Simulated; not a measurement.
# YbAs: parallel and opposed starts

Several magnetic starts are tried on YbAs.

Method: PBEsol with U = 4.8 eV on Yb f, ortho-atomic projectors; plane waves, U on orthogonalised atomic orbitals unless named otherwise, collinear spin, no spin–orbit coupling.

## (1) The structure

The structure is cubic, space group Fm-3m (No. 225). Conventional cell: a = 5.698 Å, b = 5.698 Å, c = 5.698 Å, α = 90.00°, β = 90.00°, γ = 90.00°. Nearest to Yb lie 6 As at 2.85 Å. As has 6 Yb at 2.85 Å nearest. Farther neighbours are not listed.

Open 4f shells have many stationary orbital fillings and no spin–orbit coupling acts here, so energy differences of a few meV can stem from the filling and not from the order.

## (2) A first run with parallel moments

One run in the crystal's own cell, under PBEsol with U = 4.8 eV on Yb f, ortho-atomic projectors, shows which elements keep a moment. Transition or f elements with 0.3 μB or more enter the spin model; moments induced on other atoms do not.

Input file input.yaml:

```yaml
crystal:
  lattice:
    - [0.0, 2.849, 2.849]
    - [2.849, 0.0, 2.849]
    - [2.849, 2.849, 0.0]
  atoms:
    - { symbol: Yb, position: [0.0, 0.0, 0.0], spin: 1.0 }
    - { symbol: As, position: [0.5, 0.5, 0.5] }
magnetization:
  spin_polarized: true
kpoints:
  mp_grid: { grid: [12, 12, 12] }
hamiltonian:
  xc: pbesol
  hubbard:
    sites: [{ species: Yb, l: f, u_eff: 4.8 }]
    projectors: ortho-atomic
scf:
  occupations: { method: fermi_dirac, width: 0.1 }
output:
  eigenvalues: true
```

Run with:

```sh
$ dft run input.yaml --threads 4 --pin off --max-ram 8192MiB --backend cpu --events-out ev --progress --plain --runs-dir out
```

Numbers of over 12 decimals in the logs are rounded to 6 here.

The log of the run:

```text
Engine: dft, aarch64-unknown-linux-gnu
Pseudopotentials: kind: paw
Pseudopotential: Yb, paw, valence charge 24, recommended cutoff 420 eV (normal), Yb.paw
Pseudopotential: As, paw, valence charge 15, recommended cutoff 420 eV (normal), As.paw
Functional definition: PBEsol
  exchange = pbesol_x
  correlation = pbesol_c
Crystal: 2 atoms, lattice volume = 46.250 Å³
Basis set: ecut = 420 eV, 893 PW (Γ)
Bands: 26, of which v1, the nominal top of the filled ones, is band 20 counted from 1 (19 counted from 0)
Symmetry: 48 space group operations
Space group: Fm-3m (ITA 225), of the structure as read, at distance tolerance 3.6e-5 Å
Magnetic group: BNS 225.116 (UNI 1618), of the structure as read, at distance tolerance 3.6e-5 Å
k-points: 72 of 1728
Non-local potential: Yb, projectors of the file, l = 0: 3, l = 1: 2, l = 2: 2, l = 3: 3
Non-local potential: As, projectors of the file, l = 0: 2, l = 1: 2, l = 2: 3, l = 3: 1
PAW form: soft (Blöchl's): semilocal exchange-correlation on the pseudo side does not see the compensation charge
PAW frozen core: Yb, regenerated for the run's functional, and the local potential with it (the file was generated under x = pbe(κ = 0.804, μ = 0.219515), c = pbe(β = 0.066725))
PAW frozen core: As, regenerated for the run's functional, and the local potential with it (the file was generated under x = pbe(κ = 0.804, μ = 0.219515), c = pbe(β = 0.066725))
PAW one-centre angular grid: Yb, 590 points (default); XC on 64 Gauss nodes
PAW one-centre angular grid: As, 590 points (default); XC on 64 Gauss nodes
Initial density: superposition of atomic densities (chi_scale 0.1, normalization cell)
Initial wavefunctions: pseudopotential atomic-orbital guess
Functional: x = pbesol(κ = 0.804, μ = 0.123457), c = pbesol(β = 0.046)
iter 1 solved again at ethr=1.42e-3 eV; its pass at ethr=3.10e-3 eV (dr2=5.54e-1 eV) is discarded
SCF iter   1: F=—  HF=-18490.939600 eV  |F-HF|=—  |Δ(HF+E_count)|=         —  Δρ=4.90e-2 (↑4.90e-2 ↓2.95e-2)  dr2=3.15e0  dr2_m=4.96e-2  M=0.837 μB ∫|m|=0.837 μB  β_m=0.30  ethr=1.42e-3  ⟨swp⟩=1.1  Hψ=20971  notcnv=0
preconditioner: auto → Kerker (q_TF=auto, 2.652 Å⁻¹)  [metal: Δε(μ)=0.005 eV  Ē_g=12.401 eV  σ=0.100 eV  W_gap=0.01  n_scr=14 (ndim 8)  ℏωp=28.4 eV  f_vac=0.000  D(μ)=1.48/eV (n_scr^D=14)]
spin=Collinear: Kerker preconditioning applied to the charge; magnetization (m = ρ↑ − ρ↓) channel mixes plain (no charge-response kernel on spin).
SCF iter   2: F=—  HF=-18490.907174 eV  |F-HF|=—  |Δ(HF+E_count)|=   3.24e-2  Δρ=2.82e-2 (↑2.82e-2 ↓1.52e-2)  dr2=1.19e0  dr2_m=3.18e-2  M=0.818 μB ∫|m|=0.818 μB  β_m=0.38  ethr=1.42e-3  ⟨swp⟩=2.8  Hψ=7536  notcnv=0
[...]
SCF iter   7: F=—  HF=-18491.136558 eV  |F-HF|=—  |Δ(HF+E_count)|=   8.85e-6  Δρ=3.06e-5 (↑2.85e-5 ↓3.06e-5)  dr2=1.29e-6  dr2_m=7.62e-10  M=-0.000 μB ∫|m|=0.000 μB  β_m=0.69  ethr=1.09e-7  ⟨swp⟩=2.7  Hψ=6525  notcnv=0
SCF iter   8: F=—  HF=-18491.136557 eV  |F-HF|=—  |Δ(HF+E_count)|=   1.01e-6  Δρ=8.41e-6 (↑7.31e-6 ↓8.41e-6)  dr2=9.98e-8  dr2_m=3.27e-10  M=-0.000 μB ∫|m|=0.000 μB  β_m=0.78  ethr=2.56e-10  ⟨swp⟩=6.9  Hψ=18281  notcnv=0
SCF iter   9: F=—  HF=-18491.136557 eV  |F-HF|=—  |Δ(HF+E_count)|=   7.21e-8  Δρ=1.20e-5 (↑1.20e-5 ↓1.12e-5)  dr2=2.47e-7  dr2_m=8.78e-11  M=-0.000 μB ∫|m|=0.000 μB  β_m=0.89  ethr=2.56e-10  ⟨swp⟩=3.6  Hψ=10049  notcnv=0
SCF iter  10: F=-18491.136557 eV  HF=-18491.136557 eV  |F-HF|=5.06e-9  |Δ(HF+E_count)|=   1.66e-8  Δρ=1.82e-6 (↑1.82e-6 ↓1.51e-6)  dr2=5.80e-9  dr2_m=1.63e-11  M=-0.000 μB ∫|m|=0.000 μB  ethr=2.56e-10  ⟨swp⟩=1.2  Hψ=9634  notcnv=0
SCF 1 converged in 10 iterations: F = -18491.136557 eV  dr2 = 5.80e-9
[...]
SCF converged after 28 iterations (18 of them in the search for the orbital order of the open f shells)
Stability not told: one more pass did not bear out a value that the check read (along that value's direction the trial steps together read 4.9e-1, that pass 5.4e-1); the value that it reports is 4.9e-1: no lower mode is shown, and none is ruled out
Magnetization: -0.0000 μB (19.5000 up, 19.5000 down)
Absolute magnetization: 0.0000 μB (∫|ρ↑−ρ↓|, with the PAW one-centre terms)
Spin contamination: 0.0000 ħ² per cell (⟨S²⟩ above its minimum at these occupations)
Per-site moments (μB) at R_I (Å): [(-2.283489225119394e-6, 1.1752125), (-1.5134090583714991e-6, 1.1752125)]
Free energy (F): -18491.136557 eV
Harris-Foulkes:  -18491.136557 eV  (|F-HF|=5.06e-9)
Internal energy: -18491.070511 eV  (E = F + TS)
E sigma→0 (E₀):  -18491.103534 eV
Entropy (-TS):   -0.066046 eV (-33.023 meV/atom)
Fermi energy:    11.944993 eV
--- Per-component energies (eV) ---
  E_band       = -148.498252
  E_kinetic    = 465.227253
  E_local      = -7347.947594  (includes V_loc(G=0)·N_el)
  E_nonlocal   = -118.625491
  E_hartree    = 3410.607822
  E_xc         = -243.973537
  E_vxc        = -286.285074  (∫ρ·V_xc dr)
  E_hubbard    = 0.570687  (on-site DFT+U / exact-exchange correction)
  E_vhub       = -31.873783  (the Hubbard potential's part of the band-sum identity)
  E_paw        = -9027.189244  (= ΣΔE_a)
  E_vpaw       = 349.796059  (= ΣTr[D̂ρ^β])
  E_aug_tail   = 0.000010  (compensation charges beyond the density's cutoff)
  E_ewald      = -5631.836041
  E_core_change = 2.095623  (= ΣΔE_core)
  E_smearing   = -0.066046  (= −TS)
  E_closure    = -0.000000  (closes the sum)
  Σ components = -18491.136557   (vs F -18491.136557, Δ=0.00e0)
--- Band table (eV; the first three rows and the last of 144) ---
  k-point 0 ↑: bands = [... 16 lower, 11.0071, 13.6709, 13.6709, 13.6709, 15.2043, 15.2043, 15.2043, 16.3219, ... 2 higher]
  k-point 1 ↑: bands = [... 16 lower, 11.0074, 12.9673, 13.3210, 13.3210, 15.3765, 15.3899, 15.3899, 16.7521, ... 2 higher]
  k-point 2 ↑: bands = [... 16 lower, 11.0080, 11.9425, 12.6866, 12.6866, 15.4826, 15.7931, 15.7931, 17.7628, ... 2 higher]
  k-point 71 ↓: bands = [... 16 lower, 11.0318, 11.0318, 11.0529, 11.2674, 16.6352, 16.6352, 17.2308, 19.5026, ... 2 higher]
Occupation matrices written to <dir>
```

Run time: 84 s. Hardware: 4 threads of Arm Neoverse N1, shared host; peak memory 0.55 GiB; 5 min of CPU time.

No atom keeps a moment above 0.05 μB.

The run ends non-magnetic; no element reaches 0.3 μB.

## (3) Parallel start

The parallel start is run again with a narrower occupation width, which is kinder to small moments.

Edit input.yaml of step 2 so:

```diff
@@ -18,3 +18,3 @@
 scf:
-  occupations: { method: fermi_dirac, width: 0.1 }
+  occupations: { method: fermi_dirac, width: 0.08 }
 output:
```

The log of the run:

```text
[...]
Crystal: 2 atoms, lattice volume = 46.250 Å³
Basis set: ecut = 420 eV, 893 PW (Γ)
Bands: 26, of which v1, the nominal top of the filled ones, is band 20 counted from 1 (19 counted from 0)
Symmetry: 48 space group operations
[...]
k-points: 72 of 1728
[...]
SCF iter  10: F=-18491.124665 eV  HF=-18491.124665 eV  |F-HF|=5.89e-10  |Δ(HF+E_count)|=   9.38e-9  Δρ=9.86e-7 (↑7.15e-7 ↓9.86e-7)  dr2=1.07e-9  dr2_m=1.53e-11  M=-0.000 μB ∫|m|=0.000 μB  ethr=2.14e-10  ⟨swp⟩=2.2  Hψ=10807  notcnv=0
SCF 1 converged in 10 iterations: F = -18491.124665 eV  dr2 = 1.07e-9
[...]
SCF converged after 28 iterations (18 of them in the search for the orbital order of the open f shells)
[...]
Magnetization: -0.0000 μB (19.5000 up, 19.5000 down)
Absolute magnetization: 0.0000 μB (∫|ρ↑−ρ↓|, with the PAW one-centre terms)
[...]
Per-site moments (μB) at R_I (Å): [(-2.0736480514728983e-6, 1.1752125), (-1.3461698754866658e-6, 1.1752125)]
Free energy (F): -18491.124665 eV
[...]
Internal energy: -18491.082249 eV  (E = F + TS)
E sigma→0 (E₀):  -18491.103457 eV
Entropy (-TS):   -0.042416 eV (-21.208 meV/atom)
Fermi energy:    11.938430 eV
[...]
--- Band table (eV; the first three rows and the last of 144) ---
  k-point 0 ↑: bands = [... 16 lower, 11.0134, 13.6709, 13.6709, 13.6709, 15.2054, 15.2054, 15.2054, 16.3232, ... 2 higher]
  k-point 1 ↑: bands = [... 16 lower, 11.0136, 12.9680, 13.3213, 13.3213, 15.3774, 15.3910, 15.3910, 16.7533, ... 2 higher]
  k-point 2 ↑: bands = [... 16 lower, 11.0142, 11.9453, 12.6874, 12.6874, 15.4833, 15.7942, 15.7942, 17.7637, ... 2 higher]
  k-point 71 ↓: bands = [... 16 lower, 11.0387, 11.0387, 11.0604, 11.2722, 16.6359, 16.6359, 17.2318, 19.5052, ... 2 higher]
Occupation matrices written to <dir>
```

Run time: 84 s. Hardware: 4 threads; peak memory 0.55 GiB.

No atom keeps a moment above 0.05 μB.

The run ends non-magnetic.

## (4) Compensated q=(0,0,1/2) +− start

Some crystals lose a parallel moment but keep an opposed one, so this pattern is tried.

input.yaml, the sections that differ from step 3:

```yaml
crystal:
  lattice:
    - [0.0, 2.849, 2.849]
    - [2.849, 0.0, 2.849]
    - [5.698, 5.698, 0.0]
  atoms:
    - { symbol: Yb, position: [0.0, 0.0, 0.0], spin: 1.0 }
    - { symbol: Yb, position: [0.0, 0.0, 0.5], spin: -1.0 }
    - { symbol: As, position: [0.5, 0.5, 0.25] }
    - { symbol: As, position: [0.5, 0.5, 0.75] }
kpoints:
  mp_grid: { grid: [12, 12, 6] }
output:
  eigenvalues: true
  write_density: true
  write_potential: true
  elf: true
  volumetric_format: npy
# magnetization, hamiltonian, scf: as in step 3
```

The log of the run:

```text
[...]
Crystal: 4 atoms, lattice volume = 92.499 Å³
Basis set: ecut = 420 eV, 1779 PW (Γ)
Bands: 48, of which v1, the nominal top of the filled ones, is band 39 counted from 1 (38 counted from 0)
Symmetry: 12 space group operations
[...]
k-points: 98 of 864
[...]
k-point 1 ↑: bands = [... 35 lower, 11.2492, 11.2492, 12.9680, 13.3213, 13.3213, 15.3774, 15.3910, 15.3910, ... 5 higher]
  k-point 2 ↑: bands = [... 35 lower, 11.6057, 11.6057, 11.9453, 12.6874, 12.6874, 15.4833, 15.7942, 15.7942, ... 5 higher]
  k-point 97 ↓: bands = [... 35 lower, 11.0441, 11.0592, 11.0592, 11.4761, 11.4761, 15.9469, 15.9469, 17.4226, ... 5 higher]
Occupation matrices written to <dir>
[key lines of the parts left out:]
SCF converged after 38 iterations (22 of them in the search for the orbital order of the open f shells)
Magnetization: -0.0000 μB (39.0000 up, 39.0000 down)
Free energy (F): -36982.249331 eV
Fermi energy:    11.938428 eV
```

Run time: 8.2 min. Hardware: 4 threads; peak memory 1.2 GiB; 32 min of CPU time.

No atom keeps a moment above 0.05 μB.

The run ends non-magnetic.

## (5) Compensated q=(0,1/2,1/2) +− start

Some crystals lose a parallel moment but keep an opposed one, so this pattern is tried.

This run holds the same structure in another cell (b 4.029 → 8.058 Å, c 8.058 → 6.979 Å, α 60.0 → 30.0°, β 60.0 → 54.7°).

input.yaml, the sections that differ from step 4:

```yaml
crystal:
  lattice:
    - [0.0, 2.849, 2.849]
    - [5.698, 0.0, 5.698]
    - [5.698, 2.849, 2.849]
  atoms:
    - { symbol: Yb, position: [0.0, 0.0, 0.0], spin: 1.0 }
    - { symbol: Yb, position: [0.0, 0.5, 0.0], spin: -1.0 }
    - { symbol: As, position: [0.5, 0.0, 0.5] }
    - { symbol: As, position: [0.5, 0.5, 0.5] }
kpoints:
  mp_grid: { grid: [12, 12, 12] }
output:
  eigenvalues: true
# magnetization, hamiltonian, scf: as in step 4
```

The log of the run:

```text
Engine: dft, aarch64-unknown-linux-gnu
Pseudopotentials: kind: paw
Pseudopotential: Yb, paw, valence charge 24, recommended cutoff 420 eV (normal), Yb.paw
Pseudopotential: As, paw, valence charge 15, recommended cutoff 420 eV (normal), As.paw
Functional definition: PBEsol
  exchange = pbesol_x
  correlation = pbesol_c
Crystal: 4 atoms, lattice volume = 92.499 Å³
Basis set: ecut = 420 eV, 1827 PW (Γ)
Bands: 48, of which v1, the nominal top of the filled ones, is band 39 counted from 1 (38 counted from 0)
Symmetry: 16 space group operations
[...]
SCF iter  25: F=—  HF=-36982.250488 eV  |F-HF|=—  |Δ(HF+E_count)|=   2.51e-4  Δρ=2.27e-3 (↑2.27e-3 ↓2.21e-3)  dr2=2.92e-4  dr2_m=4.18e-3  M=0.000 μB ∫|m|=0.006 μB  β_m=0.22  ethr=2.75e-7  ⟨swp⟩=2.5  Hψ=29655  notcnv=0
SCF iter  26: F=—  HF=-36982.250008 eV  |F-HF|=—  |Δ(HF+E_count)|=   4.80e-4  Δρ=2.68e-3 (↑2.68e-3 ↓2.68e-3)  dr2=3.78e-4  dr2_m=5.99e-3  M=0.000 μB ∫|m|=0.007 μB  β_m=0.61  ethr=2.75e-7  ⟨swp⟩=2.1  Hψ=30048  notcnv=0
Error: SIGTERM received: cancelled by the caller after 26 completed SCF iterations
```

The job ended after 11 min (4 threads; peak memory 1.6 GiB).

The run was stopped unfinished when the time set aside for it ran out, so what it printed is not taken as a result.

## (6) Summary of results

| Property | Result |
| --- | --- |
| start “parallel +” | non-magnetic |
| start “compensated q=(0,0,1/2) +−” | non-magnetic |

In words: YbAs keeps no moment at this level from any start that finished. Open 4f shells have many stationary orbital fillings and no spin–orbit coupling acts here, so energy differences of a few meV can stem from the filling and not from the order.

[Logs and program files are shortened in this print: banners, set-up blocks, solver, clock and traceback lines can be left out without a mark of their own.]

[Logs are printed without paths, hosts, clocks, repeated set-up lines and the standing remarks that a program may print on its own settings, such as how far it seeks lower states.]

[Hosts, paths, dates, database ids (printed as entryN), source tags and the programs' standing remarks are cut or masked in the printed files.]

[Where a cell is said to come from a database of computed structures, the database is the Materials Project.]
